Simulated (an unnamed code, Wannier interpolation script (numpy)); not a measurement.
## SrHg: cost and accuracy of the Hall conductivities

Aim: repeat the whole chain for SrHg with tighter settings, and see what each step buys.

Calculated with the unnamed code; PBE, plane waves, spinors with spin–orbit coupling; Wannier interpolation.

### Step 1. Set-up

It takes space group Pm-3m (No. 221, cubic). The conventional cell has a = 3.955 Å, b = 3.955 Å, c = 3.955 Å, α = 90.00°, β = 90.00°, γ = 90.00°. Sr has 8 Hg at 3.43 Å nearest. Hg has 8 Sr at 3.43 Å nearest. Farther neighbours are not listed.

The cell is taken from the Crystallography Open Database. 

### Step 2. The state with spin–orbit coupling, the unnamed code

A spin Hall current needs spin–orbit coupling here, so the states are spinors from the start. The run fixes the density and the energy scale for the windows of the Wannier step. A path through the zone is solved too, as a test for the model.

File input.yaml:

```yaml
crystal:
  lattice:
    - [3.955, 0.0, 0.0]
    - [0.0, 3.955, 0.0]
    - [0.0, 0.0, 3.955]
  atoms:
    - { symbol: Sr, position: [0.5, 0.5, 0.5] }
    - { symbol: Hg, position: [0.0, 0.0, 0.0] }
kpoints:
  mp_grid: { grid: [4, 4, 4] }
  band_path:
    path:
      - [0.0, 0.0, 0.0]
      - [0.0, 0.5, 0.0]
      - [0.5, 0.5, 0.0]
      - [0.0, 0.0, 0.0]
      - [0.5, 0.5, 0.5]
      - [0.0, 0.5, 0.0]
    npoints: 15
scf:
  occupations: { method: fermi_dirac, width: 0.05 }
  n_extra_bands: 24
  max_iter: 120
hamiltonian:
  xc: pbe
magnetization:
  noncollinear: true
  spin_orbit: true
output:
  write_bands: true
  eigenvalues: true
checkpoint:
  write: ck
```

Command:

```console
> dft run input.yaml --threads 4 --pin off --max-ram 9216MiB --backend cpu --events-out ev --progress --plain --runs-dir out
```

Numbers of over 12 decimals in the logs are rounded to 6 here.

The program printed:

```text
scf.n_extra_bands = 24 over 30 filled bands (N_el = 30.0): the run solves 54 bands
Engine: dft, x86_64-unknown-linux-gnu
Pseudopotentials: kind: paw_fr
Pseudopotential: Sr, paw_fr, valence charge 10, recommended cutoff 420 eV (normal), Sr.paw#standard-fr
Pseudopotential: Hg, paw_fr, valence charge 20, recommended cutoff 420 eV (normal), Hg.paw#standard-fr
Functional definition: PBE
[...]
k-point 0: bands = [... 26 lower, 4.3015, 4.3015, 12.1608, 12.1608, 12.1608, 12.1608, 13.6822, 13.6822, ... 20 higher]
  k-point 1: bands = [... 26 lower, 4.5359, 4.5359, 10.3930, 10.3930, 12.1876, 12.1876, 13.1309, 13.1309, ... 20 higher]
  k-point 2: bands = [... 26 lower, 5.9366, 5.9366, 8.0215, 8.0215, 12.2166, 12.2166, 12.5410, 12.5410, ... 20 higher]
  k-point 9: bands = [... 26 lower, 8.1283, 8.1283, 9.1885, 9.1885, 9.8656, 9.8656, 9.8656, 9.8656, ... 20 higher]
[key lines of the parts left out:]
SCF converged after 8 iterations
Magnetization: |M| = 0.0000 μB,  M = (+0.0000, +0.0000, +0.0000) μB
Free energy (F): -17400.021254 eV
Fermi energy:    10.679974 eV
```

Wall time 5.1 s (4 threads of Intel Xeon 6975P-C (Granite Rapids), shared host); peak memory 0.64 GiB.

This step gave:

```yaml
fermi_energy: 10.68 eV
```

The run, held to time reversal, converged; its Fermi energy lies at 10.68 eV on this program's zero.

### Step 3. The Wannier set

The dense sums are done on a tight-binding model made from this coarse mesh. The frozen window covers the Fermi energy, where the model has to be best; the outer window reaches high to give the trial orbitals states to project on.

Trial orbitals: Sr 5s, Sr 5p, Sr 4d, Hg 6s, Hg 6p and Hg 5d (36 spinor functions). The windows are counted from the Fermi energy of the run before: outer to 25.2 eV above it, frozen to 2.0 eV.

input.yaml, the sections that differ from step 2:

```yaml
kpoints:
  mp_grid: { grid: [4, 4, 4] }
checkpoint:
  read: ck
output:
  wannier:
    kmesh: [3, 3, 3]
    projections:
      - { species: Sr, l: s, shell: 5 }
      - { species: Sr, l: p, shell: 5 }
      - { species: Sr, l: d, shell: 4 }
      - { species: Hg, l: s, shell: 6 }
      - { species: Hg, l: p, shell: 6 }
      - { species: Hg, l: d, shell: 5 }
    seedname: w
    disentanglement: { window: [2.18, 35.93], frozen_window: [2.18, 12.68] }
# crystal, scf, hamiltonian, magnetization: as in step 2
```

The program printed:

```text
Sr: the file doesn't list 4d, so it is added from the neutral free atom; the dataset's partial waves leave at most 4.5e-5 of an orbital's norm unspanned inside its sphere
Sr: the file doesn't list 5p, so it is added from the neutral free atom; the dataset's partial waves leave at most 1.3e-4 of an orbital's norm unspanned inside its sphere
[...]
k-point 0: bands = [... 26 lower, 4.3016, 4.3016, 12.1608, 12.1608, 12.1608, 12.1608, 13.6822, 13.6822, ... 20 higher]
  k-point 1: bands = [... 26 lower, 4.5360, 4.5360, 10.3930, 10.3930, 12.1875, 12.1875, 13.1309, 13.1309, ... 20 higher]
  k-point 2: bands = [... 26 lower, 5.9366, 5.9366, 8.0215, 8.0215, 12.2166, 12.2166, 12.5410, 12.5410, ... 20 higher]
  k-point 9: bands = [... 26 lower, 8.1284, 8.1284, 9.1885, 9.1885, 9.8656, 9.8656, 9.8656, 9.8656, ... 20 higher]
[key lines of the parts left out:]
SCF converged after 3 iterations
Magnetization: |M| = 0.0000 μB,  M = (+0.0000, +0.0000, +0.0000) μB
Free energy (F): -17400.021254 eV
Fermi energy:    10.679989 eV
```

Wall time 3.2 s (4 threads); peak memory 0.61 GiB.

The run wrote the overlaps, projections and energies for the next step.

### Step 4. Interpolation on dense meshes

The spin Berry curvature peaks sharply where spin–orbit coupling splits states near the Fermi energy, so the sum is repeated on finer meshes, and a temperature smooths the occupation step.

A script picks the subspace from the projections, lowers the spread by a short descent, and takes spin and orbital operators from the orthonormalised projections. Pairs of states closer than 0.02 eV are damped in the spin and orbital sums (the key broadening serves the optics alone). Meshes are rounded to multiples of the Wannier mesh, and the results are averaged over the point group, which imposes its zeros and equalities. The tops of the windows are set anew from the energies on the Wannier mesh. 

File berry.in:

```
seed = w
model = projections
fermi_energy = 10.67997
temperature = 100
threads = 4
electrons = 14
meshes = 24 24 24  54 54 54  78 78 78
reduce_mesh = true
outer_window = 2.18 35.06
frozen_window = 2.18 12.68
subspace_iterations = 15
spread_steps = 150
start = atomic
broadening = 0.1
bands_file = bands.tsv
path = 0 0 0  0 0.5 0  0.5 0.5 0  0 0 0  0.5 0.5 0.5  0 0.5 0
check_window = 1.5
```

Command:

```console
> python berry.py berry.in
```

The program printed:

```text
Wannier interpolation of Berry-phase quantities

 bands 84, functions 36, k-points 27 (3 3 3), neighbours 6
 states in the outer window: 64 to 66; frozen: 16 to 18
 subspace: Omega_I = 40.0713 A^2 after 15 iterations; least singular value of the projections 8.46e-02; spread descent 118 steps; share on the trial orbitals 0.9873
 total spread 49.8487 A^2
   n      centre (A)                     spread (A^2)
   1    1.9764    0.9429    1.9774     1.8525
   2    1.9785    3.0121    1.9776     1.8524
   3    1.9774    1.9775    0.9429     1.8526
   4    1.9776    1.9774    3.0121     1.8526
   5    0.9431    1.9779    1.9774     1.8526
   6    3.0119    1.9771    1.9776     1.8527
[...]
sums are averaged over 96 operations of the point group (48 with time reversal)
 Fermi level of the model for 14 electrons at 100 K: 10.4943 eV (-186 meV from the typed one)

 bands on the path within 1.5 eV of the Fermi level: miss against the run's own, r.m.s. 224.9 meV, largest 755 meV (396 levels)
 model ready after 5 s

 anomalous Hall conductivity at the Fermi level (S/cm)
   mesh            T = 0: yz          zx          xy    |  T: yz          zx          xy       seconds   points summed
   24   24   24          0.0         0.0         0.0  |         0.0         0.0         0.0       7.8     13824
   54   54   54          0.0         0.0         0.0  |         0.0         0.0         0.0       3.7      5940
   78   78   78          0.0         0.0         0.0  |         0.0         0.0         0.0       8.8     15120
 mesh 24 24 24: spin Hall z:xy x:yz y:zx     -24.1     -24.1     -24.1; orbital     913.9     913.9     913.9; Nernst   0.000   0.000   0.000
 mesh 54 54 54: spin Hall z:xy x:yz y:zx     -22.6     -22.6     -22.6; orbital     913.7     913.7     913.7; Nernst   0.000   0.000   0.000
 mesh 78 78 78: spin Hall z:xy x:yz y:zx     -21.7     -21.7     -21.7; orbital     912.3     912.3     912.3; Nernst   0.000   0.000   0.000
 largest part removed by the averaging on the shifted mesh 24 24 24 (noise of model and mesh): ahc 1, shc 11, ohc 4

 at the Fermi level, T = 100 K: states below 13.998, density of states 1.114 /eV a cell
[...]
plasma energies xx yy zz (eV):    5.910    5.910    5.910
[...]
spin Hall conductivity ((hbar/e) S/cm); rows current, columns field
   x         0.0        0.0        0.0
             0.0        0.0      -21.7
             0.0       21.7        0.0
   y         0.0        0.0       21.7
             0.0        0.0        0.0
           -21.7        0.0        0.0
   z         0.0      -21.7        0.0
            21.7        0.0        0.0
             0.0        0.0        0.0
 orbital (atom-centred) Hall conductivity ((hbar/e) S/cm); rows current, columns field
   x         0.0        0.0        0.0
             0.0        0.0      912.3
             0.0     -912.3        0.0
   y         0.0        0.0     -912.3
             0.0        0.0        0.0
           912.3        0.0        0.0
   z         0.0      912.3        0.0
          -912.3        0.0        0.0
             0.0        0.0        0.0
[...]
done after 26 s
```

Wall time 26 s (4 threads); peak memory 0.24 GiB.

The model misses the run's bands near the Fermi energy by more than 50 meV r.m.s. or 400 meV, so its sums are not taken as properties.

Read from the output:

```
least singular value of the projections            : 0.08459
miss along the path near the Fermi energy, r.m.s.  : 0.2249 eV
miss along the path near the Fermi energy, largest : 0.7552 eV
```

### Step 5. Self-consistent run, the unnamed code

The chain is run anew with the self-consistent mesh, the Wannier mesh and the top of the frozen window raised together, so their effects aren't told apart.

input.yaml, the sections that differ from step 3:

```yaml
kpoints:
  mp_grid: { grid: [5, 5, 5] }
  band_path:
    path:
      - [0.0, 0.0, 0.0]
      - [0.0, 0.5, 0.0]
      - [0.5, 0.5, 0.0]
      - [0.0, 0.0, 0.0]
      - [0.5, 0.5, 0.5]
      - [0.0, 0.5, 0.0]
    npoints: 15
output:
  write_bands: true
  eigenvalues: true
checkpoint:
  write: ck
# crystal, scf, hamiltonian, magnetization: as in step 3
```

Command:

```console
> dft run input.yaml --threads 4 --pin off --max-ram 9216MiB --backend cpu --events-out ev --progress --plain --runs-dir out
```

The program printed:

```text
[...]
Crystal: 2 atoms, lattice volume = 61.864 Å³
Basis set: ecut = 420 eV, 1213 PW (Γ)
Bands: 54, of which v1, the nominal top of the filled ones, is band 30 counted from 1 (29 counted from 0)
Symmetry: 48 space group operations + 48 with time reversal
[...]
k-points: 10 of 125
Projection manifold: j_resolved (fully-relativistic pseudo-atomic orbitals)
[...]
k-point 0: bands = [... 26 lower, 4.3008, 4.3008, 12.1677, 12.1677, 12.1677, 12.1677, 13.6842, 13.6842, ... 20 higher]
  k-point 1: bands = [... 26 lower, 4.2881, 4.2881, 11.0093, 11.0093, 12.1864, 12.1864, 13.3251, 13.3251, ... 20 higher]
  k-point 2: bands = [... 26 lower, 5.5227, 5.5227, 8.6083, 8.6083, 12.2192, 12.2192, 12.6378, 12.6378, ... 20 higher]
  k-point 9: bands = [... 26 lower, 7.1621, 7.1621, 9.6535, 9.6535, 10.1787, 10.1787, 11.0980, 11.0980, ... 20 higher]
[key lines of the parts left out:]
SCF converged after 8 iterations
Magnetization: |M| = 0.0000 μB,  M = (+0.0000, +0.0000, +0.0000) μB
Free energy (F): -17400.097109 eV
Fermi energy:    10.551579 eV
```

Run time: 4.6 s. Hardware: 4 threads; peak memory 0.65 GiB; 17 s of CPU time.

This step gave:

* Fermi energy: 10.55 eV

The run, held to time reversal, converged; its Fermi energy lies at 10.55 eV on this program's zero.

Against the run before, the free energy moves by -38 meV an atom.

### Step 6. Wannier functions

The Wannier step is made anew for this run.

Trial orbitals: Sr 5s, Sr 5p, Sr 4d, Hg 6s, Hg 6p and Hg 5d (36 spinor functions). The windows are counted from the Fermi energy of the run before: outer to 25.2 eV above it, frozen to 3.0 eV.

input.yaml, the sections that differ from step 5:

```yaml
kpoints:
  mp_grid: { grid: [5, 5, 5] }
checkpoint:
  read: ck
output:
  wannier:
    kmesh: [4, 4, 4]
    projections:
      - { species: Sr, l: s, shell: 5 }
      - { species: Sr, l: p, shell: 5 }
      - { species: Sr, l: d, shell: 4 }
      - { species: Hg, l: s, shell: 6 }
      - { species: Hg, l: p, shell: 6 }
      - { species: Hg, l: d, shell: 5 }
    seedname: w
    disentanglement: { window: [2.18, 35.8], frozen_window: [2.18, 13.55] }
# crystal, scf, hamiltonian, magnetization: as in step 5
```

The program printed:

```text
[...]
Crystal: 2 atoms, lattice volume = 61.864 Å³
Basis set: ecut = 420 eV, 1213 PW (Γ)
Bands: 54, of which v1, the nominal top of the filled ones, is band 30 counted from 1 (29 counted from 0)
Symmetry: 48 space group operations + 48 with time reversal
[...]
k-points: 10 of 125
Projection manifold: j_resolved (fully-relativistic pseudo-atomic orbitals)
[...]
k-point 0: bands = [... 26 lower, 4.3009, 4.3009, 12.1677, 12.1677, 12.1677, 12.1677, 13.6842, 13.6842, ... 20 higher]
  k-point 1: bands = [... 26 lower, 4.2882, 4.2882, 11.0093, 11.0093, 12.1864, 12.1864, 13.3251, 13.3251, ... 20 higher]
  k-point 2: bands = [... 26 lower, 5.5228, 5.5228, 8.6083, 8.6083, 12.2192, 12.2192, 12.6378, 12.6378, ... 20 higher]
  k-point 9: bands = [... 26 lower, 7.1622, 7.1622, 9.6535, 9.6535, 10.1787, 10.1787, 11.0980, 11.0980, ... 20 higher]
[key lines of the parts left out:]
SCF converged after 3 iterations
Magnetization: |M| = 0.0000 μB,  M = (+0.0000, +0.0000, +0.0000) μB
Free energy (F): -17400.097109 eV
Fermi energy:    10.551586 eV
```

Run time: 9.7 s. Hardware: 4 threads; peak memory 0.88 GiB.

The run wrote the overlaps, projections and energies for the next step.

### Step 7. Berry-phase sums

The script again builds its own model from the overlaps and sums it.

File berry.in:

```
seed = w
model = projections
fermi_energy = 10.55158
temperature = 100
threads = 4
electrons = 14
meshes = 24 24 24  52 52 52  80 80 80
reduce_mesh = true
outer_window = 2.18 35.67
frozen_window = 2.18 13.55
subspace_iterations = 15
spread_steps = 150
start = atomic
broadening = 0.2
bands_file = bands.tsv
path = 0 0 0  0 0.5 0  0.5 0.5 0  0 0 0  0.5 0.5 0.5  0 0.5 0
check_window = 1.5
```

Command:

```console
> python berry.py berry.in
```

The program printed:

```text
Wannier interpolation of Berry-phase quantities

 bands 86, functions 36, k-points 64 (4 4 4), neighbours 6
 states in the outer window: 64 to 68; frozen: 16 to 20
 subspace: Omega_I = 43.0301 A^2 after 15 iterations; least singular value of the projections 8.36e-02; spread descent 41 steps; share on the trial orbitals 0.9900
 total spread 69.9123 A^2
   n      centre (A)                     spread (A^2)
   1    1.9775    1.9775    1.9775     2.5525
   2    1.9775    1.9774    1.9775     2.5525
   3    1.9775    1.9775    1.9775     3.3507
   4    1.9775    1.9775    1.9776     3.3507
   5    1.9776    1.9775    1.9775     3.3512
   6    1.9775    1.9775    1.9775     3.3512
[...]
sums are averaged over 96 operations of the point group (48 with time reversal)
 Fermi level of the model for 14 electrons at 100 K: 10.5551 eV (+4 meV from the typed one)

 bands on the path within 1.5 eV of the Fermi level: miss against the run's own, r.m.s. 18.0 meV, largest 61 meV (448 levels)
 model ready after 6 s

 anomalous Hall conductivity at the Fermi level (S/cm)
   mesh            T = 0: yz          zx          xy    |  T: yz          zx          xy       seconds   points summed
   24   24   24          0.0         0.0         0.0  |         0.0         0.0         0.0       7.6     13824
   52   52   52          0.0         0.0         0.0  |         0.0         0.0         0.0       3.0      5376
   80   80   80          0.0         0.0         0.0  |         0.0         0.0         0.0      10.1     18304
 mesh 24 24 24: spin Hall z:xy x:yz y:zx     -53.5     -53.5     -53.5; orbital    1081.4    1081.4    1081.4; Nernst   0.000   0.000   0.000
 mesh 52 52 52: spin Hall z:xy x:yz y:zx     -54.9     -54.9     -54.9; orbital    1081.0    1081.0    1081.0; Nernst   0.000   0.000   0.000
 mesh 80 80 80: spin Hall z:xy x:yz y:zx     -54.5     -54.5     -54.5; orbital    1081.6    1081.6    1081.6; Nernst   0.000   0.000   0.000
 largest part removed by the averaging on the shifted mesh 24 24 24 (noise of model and mesh): ahc 0, shc 1, ohc 2

 at the Fermi level, T = 100 K: states below 14.000, density of states 1.215 /eV a cell
[...]
plasma energies xx yy zz (eV):    4.560    4.560    4.560
[...]
spin Hall conductivity ((hbar/e) S/cm); rows current, columns field
   x         0.0        0.0        0.0
             0.0        0.0      -54.5
             0.0       54.5        0.0
   y         0.0        0.0       54.5
             0.0        0.0        0.0
           -54.5        0.0        0.0
   z         0.0      -54.5        0.0
            54.5        0.0        0.0
             0.0        0.0        0.0
 orbital (atom-centred) Hall conductivity ((hbar/e) S/cm); rows current, columns field
   x         0.0        0.0        0.0
             0.0        0.0     1081.6
             0.0    -1081.6        0.0
   y         0.0        0.0    -1081.6
             0.0        0.0        0.0
          1081.6        0.0        0.0
   z         0.0     1081.6        0.0
         -1081.6        0.0        0.0
             0.0        0.0        0.0
[...]
done after 26 s
```

It took 27 s on 4 threads; peak memory 0.31 GiB.

The model follows the run's bands within 1.5 eV of the Fermi energy to 18 meV r.m.s. and 61 meV at worst, inside the 50 and 400 meV that were set as limits.

On the meshes from coarse to fine the spin Hall component z:xy at 100 K reads -54, -55 and -54 (hbar/e) S/cm. The last step changes it by under 1 %, so at the Fermi energy the sum has settled for this model.

### Step 8. The state with spin–orbit coupling, the unnamed code

The chain is run anew with the self-consistent mesh and the top of the frozen window raised together, so their effects aren't told apart.

input.yaml, the sections that differ from step 6:

```yaml
kpoints:
  mp_grid: { grid: [7, 7, 7] }
  band_path:
    path:
      - [0.0, 0.0, 0.0]
      - [0.0, 0.5, 0.0]
      - [0.5, 0.5, 0.0]
      - [0.0, 0.0, 0.0]
      - [0.5, 0.5, 0.5]
      - [0.0, 0.5, 0.0]
    npoints: 15
output:
  write_bands: true
  eigenvalues: true
checkpoint:
  write: ck
# crystal, scf, hamiltonian, magnetization: as in step 6
```

Command:

```console
> dft run input.yaml --threads 4 --pin off --max-ram 9216MiB --backend cpu --events-out ev --progress --plain --runs-dir out
```

The program printed:

```text
[...]
Crystal: 2 atoms, lattice volume = 61.864 Å³
Basis set: ecut = 420 eV, 1213 PW (Γ)
Bands: 54, of which v1, the nominal top of the filled ones, is band 30 counted from 1 (29 counted from 0)
Symmetry: 48 space group operations + 48 with time reversal
[...]
k-points: 20 of 343
Projection manifold: j_resolved (fully-relativistic pseudo-atomic orbitals)
[...]
k-point 0: bands = [... 26 lower, 4.3161, 4.3161, 12.1609, 12.1609, 12.1609, 12.1609, 13.6853, 13.6853, ... 20 higher]
  k-point 1: bands = [... 26 lower, 4.3089, 4.3089, 11.6036, 11.6036, 12.1705, 12.1705, 13.4749, 13.4749, ... 20 higher]
  k-point 2: bands = [... 26 lower, 4.7534, 4.7534, 9.9432, 9.9432, 12.1932, 12.1932, 12.9869, 12.9869, ... 20 higher]
  k-point 19: bands = [... 26 lower, 7.5060, 7.5060, 9.4891, 9.4891, 10.0310, 10.0310, 10.6039, 10.6039, ... 20 higher]
[key lines of the parts left out:]
SCF converged after 9 iterations
Magnetization: |M| = 0.0000 μB,  M = (+0.0000, +0.0000, +0.0000) μB
Free energy (F): -17400.066950 eV
Fermi energy:    10.482723 eV
```

Elapsed: 5.2 s, on 4 threads; peak memory 0.62 GiB; 19 s of CPU time.

Numbers from this step:

```yaml
fermi_energy: 10.48 eV
```

The run, held to time reversal, converged; its Fermi energy lies at 10.48 eV on this program's zero.

Against the run before, the free energy moves by 15 meV an atom.

[end of part 1 of 2]

[Logs and program files are shortened in this print: banners, set-up blocks, solver, clock and traceback lines can be left out without a mark of their own.]

[Logs are printed without paths, hosts, clocks, repeated set-up lines and the standing remarks that a program may print on its own settings, such as how far it seeks lower states.]

[Hosts, paths, dates, database ids (printed as entryN), source tags and the programs' standing remarks are cut or masked in the printed files.]

[Where a cell is said to come from a database of computed structures, the database is the Materials Project.]

[Lattice constants of own cells that a recipe calls measured were typed without a cited source.]
